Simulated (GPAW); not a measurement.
## BaVO3 (Pm-3m): the V K absorption edge

Aim: the near-edge shape at the V K edge of BaVO3 (Pm-3m), and what the core hole does to it.

Program: GPAW 26.7.0. Level of theory: X-ray absorption from dipole matrix elements to empty bands, plane-wave PAW LDA+U. Results are calculated unless marked as measured.

### Step 1. The starting structure

It takes space group Pm-3m (No. 221, cubic). The conventional cell has a = 3.982 Å, b = 3.982 Å, c = 3.982 Å, α = 90.00°, β = 90.00°, γ = 90.00°. Ba has 12 O at 2.82 Å nearest. Nearest to V lie 6 O at 1.99 Å. Nearest to O lie 2 V at 1.99 Å and 4 Ba at 2.82 Å. Farther neighbours and most contacts between anions are not listed.

As a file:

```xyz
5
Lattice="3.9825 0.0000 0.0000 0.0000 3.9825 0.0000 0.0000 0.0000 3.9825" Properties=species:S:1:pos:R:3 pbc="T T T"
Ba    0.0000    0.0000    0.0000
V     1.9912    1.9912    1.9912
O     1.9912    1.9912    0.0000
O     0.0000    1.9912    1.9912
O     1.9912    0.0000    1.9912
```

### Step 2. The field without a hole

The ground state comes first: it tells whether the system has a gap, which decides how the excited electron is treated.

scf.py

```python
import numpy as np
from ase import Atoms
from ase.parallel import parprint, paropen
from gpaw import GPAW, PW, FermiDirac, Mixer, MixerDif, setup_paths
from gpaw.test import gen
setup_paths.insert(0, '.')
gen('V', name='nch1s', xcname='LDA', corehole=(1, 0, 0), write_xml=True)
from gpaw.mpi import world
world.barrier()

atoms = Atoms('BaVO3',
    cell=[[3.982485, 0, 0],
     [0, 3.982485, 0],
     [0, 0, 3.982485]],
    scaled_positions=[[0, 0, 0],
     [0.5, 0.5, 0.5],
     [0.5, 0.5, 0],
     [0, 0.5, 0.5],
     [0.5, 0, 0.5]],
    magmoms=[0.0, 2.0, 0.0, 0.0, 0.0],
    pbc=True)
atoms.calc = calc = GPAW(legacy_gpaw=True, mode=PW(500), xc='LDA', setups={'V': ':d,4', 1: 'nch1s:d,4'},
    kpts={'size': (6, 6, 6), 'gamma': True}, occupations=FermiDirac(0.05),
    charge=0, mixer=MixerDif(0.05, 8, 50), maxiter=150,
    convergence={'density': 0.0001}, txt='scf.txt')
energy = atoms.get_potential_energy() + calc.get_reference_energy()
ef = calc.get_fermi_level()
out = dict(energy=energy, fermi=ef, forces=atoms.get_forces().tolist(), magmoms=atoms.get_magnetic_moments().tolist())
parprint(f'all-electron energy {energy:.4f} eV, Fermi level {ef:.4f} eV')
ev = np.array([[calc.get_eigenvalues(k, s) for k in range(len(calc.get_ibz_k_points()))] for s in range(calc.get_number_of_spins())])
out['homo'], out['lumo'], out['counts'] = ev[ev < ef].max(), ev[ev > ef].min(), sorted(set((ev < ef).sum((0, 2)).tolist()))
out['filled'] = (ev[:, 0] < ef).sum(1).tolist()
import json
with paropen('out.json', 'w') as f:
    json.dump(out, f)
```

Run with:

```
$ OMP_NUM_THREADS=1 mpirun -n 4 gpaw python scf.py
```

Numbers of over 12 decimals in the logs are rounded to 6 here.

Log:

```text
Input parameters:
  convergence: {density: 0.0001}
  kpts: {gamma: True,
         size: (6, 6, 6)}
  maxiter: 150
  mixer: {backend: pulay,
          beta: 0.05,
          method: difference,
          nmaxold: 8,
          weight: 50}
  mode: {ecut: 500.0,
         name: pw}
  occupations: {fixmagmom: False,
                name: fermi-dirac,
                width: 0.05}
  setups: {1: nch1s:d,4,
           V: :d,4}

Initialize ...

[... PAW data sets ...]

Reference energy: -252959.099592  # eV

Spin-polarized calculation.
Initial magnetic moment: 2.000000

[... convergence settings ...]
Symmetries present (total): 48
  [... symmetry matrices ...]

216 k-points: 6 x 6 x 6 Monkhorst-Pack grid + [1/12,1/12,1/12]
20 k-points in the irreducible part of the Brillouin zone
       k-points in crystal coordinates                weights
   0:     0.00000000    0.00000000    0.00000000          1/216
   1:     0.16666667    0.00000000    0.00000000          6/216
   2:     0.16666667    0.16666667    0.00000000         12/216
   3:     0.16666667    0.16666667    0.16666667          8/216
   4:     0.33333333    0.00000000    0.00000000          6/216
   5:     0.33333333    0.16666667    0.00000000         24/216
   6:     0.33333333    0.16666667    0.16666667         24/216
   7:     0.33333333    0.33333333    0.00000000         12/216
   8:     0.33333333    0.33333333    0.16666667         24/216
   9:     0.33333333    0.33333333    0.33333333          8/216
          ...
  19:     0.50000000    0.50000000    0.50000000          1/216

Wave functions: Plane wave expansion
  Cutoff energy: 500.000 eV
  Number of coefficients (min, max): 1568, 1628
  Pulay-stress correction: 0.000000 eV/Ang^3 (de/decut=0.000000)
  Using FFTW library
  Wavefunction extrapolation:
    Improved wavefunction reuse through dual PAW basis

Occupation numbers: Fermi-Dirac:
  width: 0.0500  # eV

Eigensolver
   Davidson(niter=2)

Densities:
  Coarse grid: 21*21*21 grid
  Fine grid: 42*42*42 grid
  Total Charge: 0.000000

Density mixing:
  Method: difference
  Backend: pulay
  Linear mixing parameter: 0.05
  old densities: 8
  Width of damping distribution: 1.1
  Damping of long wavelength oscillations: 50

[... Hamiltonian set-up ...]
Number of atoms: 5
Number of atomic orbitals: 30
Number of bands in calculation: 30
Number of valence electrons: 41
Bands to converge: occupied

... initialized

Initializing position-dependent things.

Density initialized from atomic densities
Creating initial wave functions:
  30 bands from LCAO basis set

Positions:
   0 Ba     0.000000    0.000000    0.000000    ( 0.0000,  0.0000,  0.0000)
   1 V      1.991243    1.991243    1.991243    ( 0.0000,  0.0000,  2.0000)
   2 O      1.991243    1.991243    0.000000    ( 0.0000,  0.0000,  0.0000)
   3 O      0.000000    1.991243    1.991243    ( 0.0000,  0.0000,  0.0000)
   4 O      1.991243    0.000000    1.991243    ( 0.0000,  0.0000,  0.0000)

Unit cell:
           periodic     x           y           z      points  spacing
  1. axis:    yes    3.982485    0.000000    0.000000    21     0.1896
  2. axis:    yes    0.000000    3.982485    0.000000    21     0.1896
  3. axis:    yes    0.000000    0.000000    3.982485    21     0.1896

  Lengths:   3.982485   3.982485   3.982485
  Angles:   90.000000  90.000000  90.000000

Effective grid spacing dv^(1/3) = 0.1896

iter:   1   -43.046637                   +2.0078
iter:   2   -41.725498   -0.94  -1.02    +1.3024
iter:   3   -38.439552   -0.75  -1.09    +1.0139
iter:   4   -38.458031   -2.03  -1.47    +1.0564
iter:   5   -38.785659   -1.73  -1.46    +1.0598
iter:   6   -38.397276   -1.78  -1.63    +1.0176
iter:   7   -38.409608   -2.81  -2.21    +1.0123
iter:   8   -38.478031   -2.51  -2.16    +0.9936
iter:   9   -38.407645   -3.26  -2.06    +0.9972
iter:  10   -38.387563   -3.44  -2.28    +0.9985
iter:  11   -38.366750   -3.59  -2.51    +0.9982
iter:  12   -38.384752   -3.73  -2.89    +0.9996
iter:  13   -38.387932   -3.94  -2.87    +1.0001
iter:  14   -38.387189c  -4.98  -2.89    +1.0000
iter:  15   -38.386773c  -5.44  -3.05    +1.0000
iter:  16   -38.386101c  -4.57  -3.14    +1.0000
iter:  17   -38.386159c  -5.99  -3.82    +1.0000
iter:  18   -38.386379c  -5.43  -3.59    +1.0000
iter:  19   -38.387112c  -4.98  -3.32    +1.0000
iter:  20   -38.386116c  -4.97  -3.07    +1.0000
[...]
iter:  37   -38.386118c  -5.48  -4.28c   +1.0000
[...]
iter:  40   -38.386240c  -5.51  -3.91    +1.0000
iter:  41   -38.386234c  -6.47  -3.94    +1.0000
iter:  42   -38.386238c  -7.30  -4.04c   +1.0000
iter:  43   -38.386249c  -7.10  -4.01c   +1.0000
iter:  44   -38.386253c  -7.73c -3.87    +1.0000
iter:  45   -38.386237c  -6.98  -3.85    +1.0000
iter:  46   -38.386229c  -6.82  -4.01c   +1.0000
iter:  47   -38.386240c  -5.99  -4.28c   +1.0000
iter:  48   -38.386227c  -6.55  -4.05c   +1.0000
iter:  49   -38.386227c  -7.73c -4.63c   +1.0000

Converged after 49 iterations.

Dipole moment: (0.000000, 0.000000, 0.000000) |e|*Ang

Total magnetic moment: (0.000000, 0.000000, 1.000000)
Local magnetic moments:
   0 Ba ( 0.000000,  0.000000, -0.008860)
   1 V  ( 0.000000,  0.000000,  1.245425)
   2 O  ( 0.000000,  0.000000, -0.073792)
   3 O  ( 0.000000,  0.000000, -0.073792)
   4 O  ( 0.000000,  0.000000, -0.073792)

Energy contributions relative to reference atoms: (reference = -252959.099592)

Kinetic:        +12.732139
Potential:      -15.542689
External:        +0.000000
XC:             -35.631621
Entropy (-ST):   -0.023797
Local:           +0.067843
SIC:             +0.000000
--------------------------
Free energy:    -38.398125
Extrapolated:   -38.386227

Spin contamination: 0.358975 electrons
Showing only first 2 kpts
                      Up                     Down
 Kpt  Band  Eigenvalues  Occupancy  Eigenvalues  Occupancy
  0    18      6.92556    1.00000      6.97533    1.00000
  0    19      6.92556    1.00000      6.97533    1.00000
  0    20      7.13144    1.00000      9.81547    0.00000
  0    21      7.13144    1.00000      9.81547    0.00000

  1    18      6.78775    1.00000      6.80427    1.00000
  1    19      6.78775    1.00000      6.80427    1.00000
  1    20      6.94362    1.00000      9.86117    0.00000
  1    21      7.79615    1.00000     10.25786    0.00000

Fermi level: 8.51075

No gap
No difference between direct/indirect transitions

Forces in eV/Ang:
  0 Ba   -0.00000   -0.00000   -0.00000
  1 V     0.00000    0.00000    0.00000
  2 O     0.00000    0.00000    0.00000
  3 O     0.00000    0.00000    0.00000
  4 O     0.00000    0.00000    0.00000
Scalar-relativistic atomic LDA calculation for V (Vanadium, Z=23)
Core hole in 1s state (1s occupation: 2.0)
600 radial gridpoints.
|------------------------------------------------|
|------------------------------------------------|
[... the atom generator's iteration count ...]

Energy contributions:
-------------------------
Kinetic:     +955.029371
XC:           -43.122236
Potential:  -1858.849044
-------------------------
Total:       -946.941909

state      eigenvalue         ekin         rmax
-----------------------------------------------
1s^2.0 :  -196.597232   257.919670        0.044
2s^2.0 :   -22.085145    45.302139        0.256
2p^6.0 :   -18.478769    44.150141        0.208
3s^2.0 :    -2.565793     9.552670        0.820
3p^6.0 :    -1.615533     8.189495        0.844
3d^3.0 :    -0.197746     4.508086        0.888
4s^2.0 :    -0.178072     0.959169        2.730
4p^0.0 :    -0.056085     0.492748        3.640
-----------------------------------------------
(units: Bohr and Hartree)

Generating PAW setup
Kinetic energy of the core from tauc = 876.584188
Cutoffs:
rc(s)=2.370
rc(p)=2.420
rc(d)=2.210
rc(vbar)=2.310
rc(comp)=2.240
rc(nct)=2.420

Kinetic energy of the core states: 871.344464
Charge: 0.0
Core electrons: 10.0
Valence electrons: 13.0
Pseudo-core charge: 0.000000
Shape function alpha=1.993
Pseudo-electron charge 4.828295
state    eigenvalue         norm
--------------------------------
3s(2) :    -2.565793     0.236428
4s(2) :    -0.178072     1.003464
3p(6) :    -1.615533     0.171625
4p(0) :    -0.056085     0.989693
3d(3) :    -0.197746     0.439587
*d    :     0.802254
--------------------------------

Diagonalizing with gridspacing h=0.050

state   all-electron     PAW
-------------------------------
3s:      -2.565793    -2.566150
3p:      -1.615533    -1.616425
3d:      -0.197746    -0.198316
*f:                    0.067119
-------------------------------
all-electron energy -252997.4858 eV, Fermi level 8.5108 eV
```

The job ended after 31 s (4 MPI ranks of Arm Neoverse V2, shared host; peak memory 0.23 GiB).

The mesh shows no gap, so the system is treated as a metal and the core electron is put at the Fermi level (neutral cell).

Site moments (μB): -0.01, 1.25, -0.07, -0.07, -0.07.

### Step 3. Spectrum without a core hole, V atom 2

This cheap baseline ignores the attraction of the hole: it shows the absorber's empty states as they are in the ground state. The data set with a hole of occupation 0 only carries the core orbital.

The absorber has 6 O at 1.99 Å (octahedral, site symmetry m-3m).

xas.py

```python
import numpy as np
from ase import Atoms
from ase.parallel import parprint, paropen
from gpaw import GPAW, PW, FermiDirac, Mixer, MixerDif, setup_paths
from gpaw.test import gen
setup_paths.insert(0, '.')
gen('V', name='nch1s', xcname='LDA', corehole=(1, 0, 0), write_xml=True)
from gpaw.mpi import world
world.barrier()

atoms = Atoms('BaVO3',
    cell=[[3.982485, 0, 0],
     [0, 3.982485, 0],
     [0, 0, 3.982485]],
    scaled_positions=[[0, 0, 0],
     [0.5, 0.5, 0.5],
     [0.5, 0.5, 0],
     [0, 0.5, 0.5],
     [0.5, 0, 0.5]],
    magmoms=[0.0, 2.0, 0.0, 0.0, 0.0],
    pbc=True)
atoms.calc = calc = GPAW(legacy_gpaw=True, mode=PW(500), xc='LDA', setups={'V': ':d,4', 1: 'nch1s:d,4'},
    kpts={'size': (9, 9, 9), 'gamma': True}, occupations=FermiDirac(0.1),
    charge=0, mixer=MixerDif(0.05, 8, 50), maxiter=150,
    convergence={'density': 0.0001}, txt='scf.txt')
energy = atoms.get_potential_energy() + calc.get_reference_energy()
ef = calc.get_fermi_level()
out = dict(energy=energy, fermi=ef, forces=atoms.get_forces().tolist(), magmoms=atoms.get_magnetic_moments().tolist())
parprint(f'all-electron energy {energy:.4f} eV, Fermi level {ef:.4f} eV')
ev = np.array([[calc.get_eigenvalues(k, s) for k in range(len(calc.get_ibz_k_points()))] for s in range(calc.get_number_of_spins())])
out['homo'], out['lumo'], out['counts'] = ev[ev < ef].max(), ev[ev > ef].min(), sorted(set((ev < ef).sum((0, 2)).tolist()))
out['filled'] = (ev[:, 0] < ef).sum(1).tolist()

from ase.units import Ha
from gpaw.xas import dipole_matrix_elements
nb = int(calc.get_number_of_electrons() / 2) + 46
top, nb = nb, nb + 8 + nb // 12
nscf = calc.fixed_density(kpts={'size': (4, 4, 4), 'gamma': True}, nbands=nb,
    convergence={'bands': top, 'eigenstates': 1e-5}, maxiter=60, txt='nscf.txt')
cell = atoms.cell.array
ops = [cell.T @ U.T @ np.linalg.inv(cell.T) for U in nscf.wfs.kd.symmetry.op_scc]
E = np.arange(-25, 34, 0.1)
fwhm = np.interp(E, [4, 25], [1.01, 3.5])
Y, X, zero, highest = 0, 0, 1e9, 1e9
for spin in range(nscf.get_number_of_spins()):
    wfs = nscf.wfs
    A = dipole_matrix_elements(wfs.setups[1])
    eps = np.zeros((wfs.kd.nibzkpts, nb))
    d = np.zeros((3, A.shape[1], wfs.kd.nibzkpts, nb), complex)
    for kpt in wfs.kpt_u:
        if kpt.s == spin and 1 in kpt.P_ani:
            eps[kpt.k] = kpt.eps_n * Ha
            d[:, :, kpt.k] = (kpt.weight * wfs.nspins / 2) ** 0.5 * np.inner(A, kpt.P_ani[1])
    world.sum(eps)
    world.sum(d)
    T = np.einsum('amkn,bmkn->abkn', d, d.conj()).real
    T = sum(np.einsum('ai,ijkn,bj->abkn', R, T, R) for R in ops) / len(ops)
    empty = eps > ef
    zero, highest = min(zero, eps[empty].min()), min(highest, eps[:, top - 1].min())
    lines = [(eps, T, empty)] if spin == 0 else lines + [(eps, T, empty)]
for eps, T, empty in lines:
    f = np.einsum('aakn->akn', T).reshape(3, -1)
    x = eps.ravel() - zero
    w = np.interp(x, E, fwhm) / 2.35482
    g = np.exp(-0.5 * ((E[:, None] - x) / w) ** 2) / (w * (2 * np.pi) ** 0.5)
    Y = Y + (f * empty.ravel()) @ g.T
    X = X + (f * ~empty.ravel()) @ g.T
out.update(E=E.round(2).tolist(), xas=Y.tolist(), xes=X.tolist(), zero=zero, valid=highest - zero, nk=len(eps), nb=nb)
for i in range(0, len(E), 10):
    parprint(f'{E[i]:7.2f}', *(f'{v:10.3e}' for v in Y[:, i]))
import json
with paropen('out.json', 'w') as f:
    json.dump(out, f)
```

Run with:

```
$ OMP_NUM_THREADS=1 mpirun -n 4 gpaw python xas.py
```

Log:

```text
Input parameters:
  convergence: {density: 0.0001}
  kpts: {gamma: True,
         size: (9, 9, 9)}
  maxiter: 150
  mixer: {backend: pulay,
          beta: 0.05,
          method: difference,
          nmaxold: 8,
          weight: 50}
  mode: {ecut: 500.0,
         name: pw}
  occupations: {fixmagmom: False,
                name: fermi-dirac,
                width: 0.1}
  setups: {1: nch1s:d,4,
           V: :d,4}

[...]
3s:      -2.565793    -2.566150
3p:      -1.615533    -1.616425
3d:      -0.197746    -0.198316
*f:                    0.067119
-------------------------------
all-electron energy -252997.4975 eV, Fermi level 8.4240 eV
 -25.00 2.702e-254 2.702e-254 2.702e-254
 -24.00 1.613e-244 1.613e-244 1.613e-244
 -23.00 6.136e-235 6.136e-235 6.136e-235
 -22.00 1.488e-225 1.488e-225 1.488e-225
[...]
32.00  9.506e-07  9.506e-07  9.506e-07
  33.00  9.662e-07  9.662e-07  9.662e-07
[key lines of the parts left out:]
Converged after 18 iterations.
Dipole moment: (-0.000000, -0.000000, -0.000000) |e|*Ang
Free energy:    -38.424793
Fermi level: 8.42401
```

Wall time 31 s (4 MPI ranks); peak memory 0.25 GiB.

The V K spectrum, V atom 2, no core hole (energy from the lowest empty level; intensity scaled to a mean of 1 over the first 20 eV):

```tsv
E (eV)	intensity
-2.0	0.00
-1.5	0.00
-1.0	0.00
-0.5	0.00
0.0	0.01
0.5	0.01
1.0	0.00
1.5	0.02
2.0	0.05
2.5	0.09
3.0	0.23
3.5	0.38
4.0	0.41
4.5	0.35
5.0	0.20
5.5	0.12
6.0	0.11
6.5	0.18
7.0	0.23
7.5	0.18
8.0	0.12
8.5	0.11
9.0	0.11
9.5	0.11
10.0	0.15
10.5	0.30
11.0	0.58
11.5	0.98
12.0	1.40
12.5	1.75
13.0	2.05
13.5	2.31
14.0	2.44
14.5	2.39
15.0	2.24
15.5	2.12
16.0	2.05
16.5	2.03
17.0	2.06
17.5	2.13
18.0	2.22
18.5	2.28
19.0	2.28
19.5	2.20
20.0	2.07
20.5	1.92
21.0	1.80
21.5	1.76
22.0	1.80
22.5	1.91
23.0	2.03
23.5	2.11
24.0	2.15
24.5	2.15
25.0	2.13
25.5	2.11
26.0	2.10
26.5	2.10
27.0	2.08
27.5	2.03
28.0	1.94
28.5	1.79
29.0	1.63
29.5	1.49
30.0	1.39
30.5	1.35
31.0	1.37
31.5	1.42
32.0	1.46
```

Main maxima below 30 eV (height): 4.1 eV (0.41), 7.0 eV (0.23), 14.1 eV (2.44), 18.7 eV (2.29) and 24.2 eV (2.15). A K edge sees empty p states. The first eV above the zero hold little dipole weight, as the lowest empty bands are of d character; the main edge, of 4p character, rises through 0.6 near 11 eV above the zero.

The same matrix elements for filled bands give the V K emission of V atom 2 (ground-state approximation; energy from the lowest empty level, largest value 1):

```tsv
E (eV)	emission
-24.00	0.00
-23.25	0.00
-22.50	0.00
-21.75	0.00
-21.00	0.00
-20.25	0.00
-19.50	0.00
-18.75	0.02
-18.00	0.25
-17.25	0.58
-16.50	0.12
-15.75	0.00
-15.00	0.00
-14.25	0.00
-13.50	0.00
-12.75	0.00
-12.00	0.00
-11.25	0.01
-10.50	0.01
-9.75	0.00
-9.00	0.00
-8.25	0.00
-7.50	0.00
-6.75	0.00
-6.00	0.08
-5.25	0.41
-4.50	0.98
-3.75	0.46
-3.00	0.19
-2.25	0.15
-1.50	0.06
-0.75	0.00
0.00	0.00
0.75	0.00
1.50	0.00
2.25	0.00
3.00	0.00
```

Emission maxima: -17.4 eV (0.60) and -4.4 eV (1.00).

### Step 4. Supercell without a hole, the energy reference

The photon energy needs a difference of total energies, so the cell and mesh of the coming hole run are first run without a hole.

Changes to scf.py since step 2:

```diff
@@ -10,15 +10,30 @@
 
-atoms = Atoms('BaVO3',
-    cell=[[3.982485, 0, 0],
-     [0, 3.982485, 0],
-     [0, 0, 3.982485]],
+atoms = Atoms('Ba4V4O12',
+    cell=[[3.982485, 3.982485, 3.982485],
+     [-3.982485, 3.982485, -3.982485],
+     [-3.982485, -3.982485, 3.982485]],
     scaled_positions=[[0, 0, 0],
+     [0, 0.5, 0.5],
+     [0.5, 0, 0.5],
+     [0.5, 0.5, 0],
+     [0.5, 0, 0],
      [0.5, 0.5, 0.5],
-     [0.5, 0.5, 0],
-     [0, 0.5, 0.5],
-     [0.5, 0, 0.5]],
-    magmoms=[0.0, 2.0, 0.0, 0.0, 0.0],
+     [0, 0, 0.5],
+     [0, 0.5, 0],
+     [0.25, 0, 0.75],
+     [0.25, 0.5, 0.25],
+     [0.75, 0, 0.25],
+     [0.75, 0.5, 0.75],
+     [0.5, 0.25, 0.25],
+     [0.5, 0.75, 0.75],
+     [0, 0.25, 0.75],
+     [0, 0.75, 0.25],
+     [0.25, 0.75, 0],
+     [0.25, 0.25, 0.5],
+     [0.75, 0.75, 0.5],
+     [0.75, 0.25, 0]],
+    magmoms=[0.0, 0.0, 0.0, 0.0, 2.0, 2.0, 2.0, 2.0, 0.0, 0.0, 0.0, 0.0, 0.0, 0.0, 0.0, 0.0, 0.0, 0.0, 0.0, 0.0],
     pbc=True)
-atoms.calc = calc = GPAW(legacy_gpaw=True, mode=PW(500), xc='LDA', setups={'V': ':d,4', 1: 'nch1s:d,4'},
-    kpts={'size': (6, 6, 6), 'gamma': True}, occupations=FermiDirac(0.05),
+atoms.calc = calc = GPAW(legacy_gpaw=True, mode=PW(500), xc='LDA', setups={'V': ':d,4', 4: 'nch1s:d,4'},
+    kpts={'size': (3, 3, 3), 'gamma': True}, occupations=FermiDirac(0.1),
     charge=0, mixer=MixerDif(0.05, 8, 50), maxiter=150,
```

Run with:

```
$ OMP_NUM_THREADS=1 mpirun -n 4 gpaw python scf.py
```

Log:

```text
Input parameters:
  convergence: {density: 0.0001}
  kpts: {gamma: True,
         size: (3, 3, 3)}
  maxiter: 150
  mixer: {backend: pulay,
          beta: 0.05,
          method: difference,
          nmaxold: 8,
          weight: 50}
  mode: {ecut: 500.0,
         name: pw}
  occupations: {fixmagmom: False,
                name: fermi-dirac,
                width: 0.1}
  setups: {4: nch1s:d,4,
           V: :d,4}

Initialize ...

[... PAW data sets ...]

Reference energy: -1011836.398368  # eV

Spin-polarized calculation.
Initial magnetic moment: 8.000000

[...]
iter: 141  -154.808170c  -5.35  -3.47    +4.0009
[...]
iter: 149  -154.811142c  -7.18  -3.64    +4.0007
iter: 150  -154.811041c  -6.79  -3.62    +4.0007

Did not converge!

Here are some tips:

1) Make sure the geometry and spin-state is physically sound.
2) Use less aggressive density mixing.
3) Solve the eigenvalue problem more accurately at each scf-step.
4) Use a smoother distribution function for the occupation numbers.
5) Try adding more empty states.
6) Use enough k-points.
7) Don't let your structure optimization algorithm take too large steps.
8) Solve the Poisson equation more accurately.
9) Better initial guess for the wave functions.

See details here:
```

It took 10 min on 4 MPI ranks; peak memory 0.3 GiB.

The run stopped without converging, so none of its numbers is a property of the system.

The iterations didn't settle within their limit, so this step gives no result.

(Part 1 of 3 ends here.)

[Banner, clock and machine lines of the logs are left out without a mark of their own.]

[Logs are printed without paths, hosts, clocks, repeated set-up lines and the standing remarks that a program may print on its own settings, such as how far it seeks lower states.]

[Hosts, paths, dates, database ids (printed as entryN), source tags and the programs' standing remarks are cut or masked in the printed files.]

[Lists of maxima count a maximum above −3 eV only where it reaches 4 % of the highest in the window and stands out from its surroundings by 2 % of it (1.5 % where it reaches 55 %); shoulders and weaker maxima are passed over, and of the rest the first, up to two pre-edge ones and the few strongest are named.]
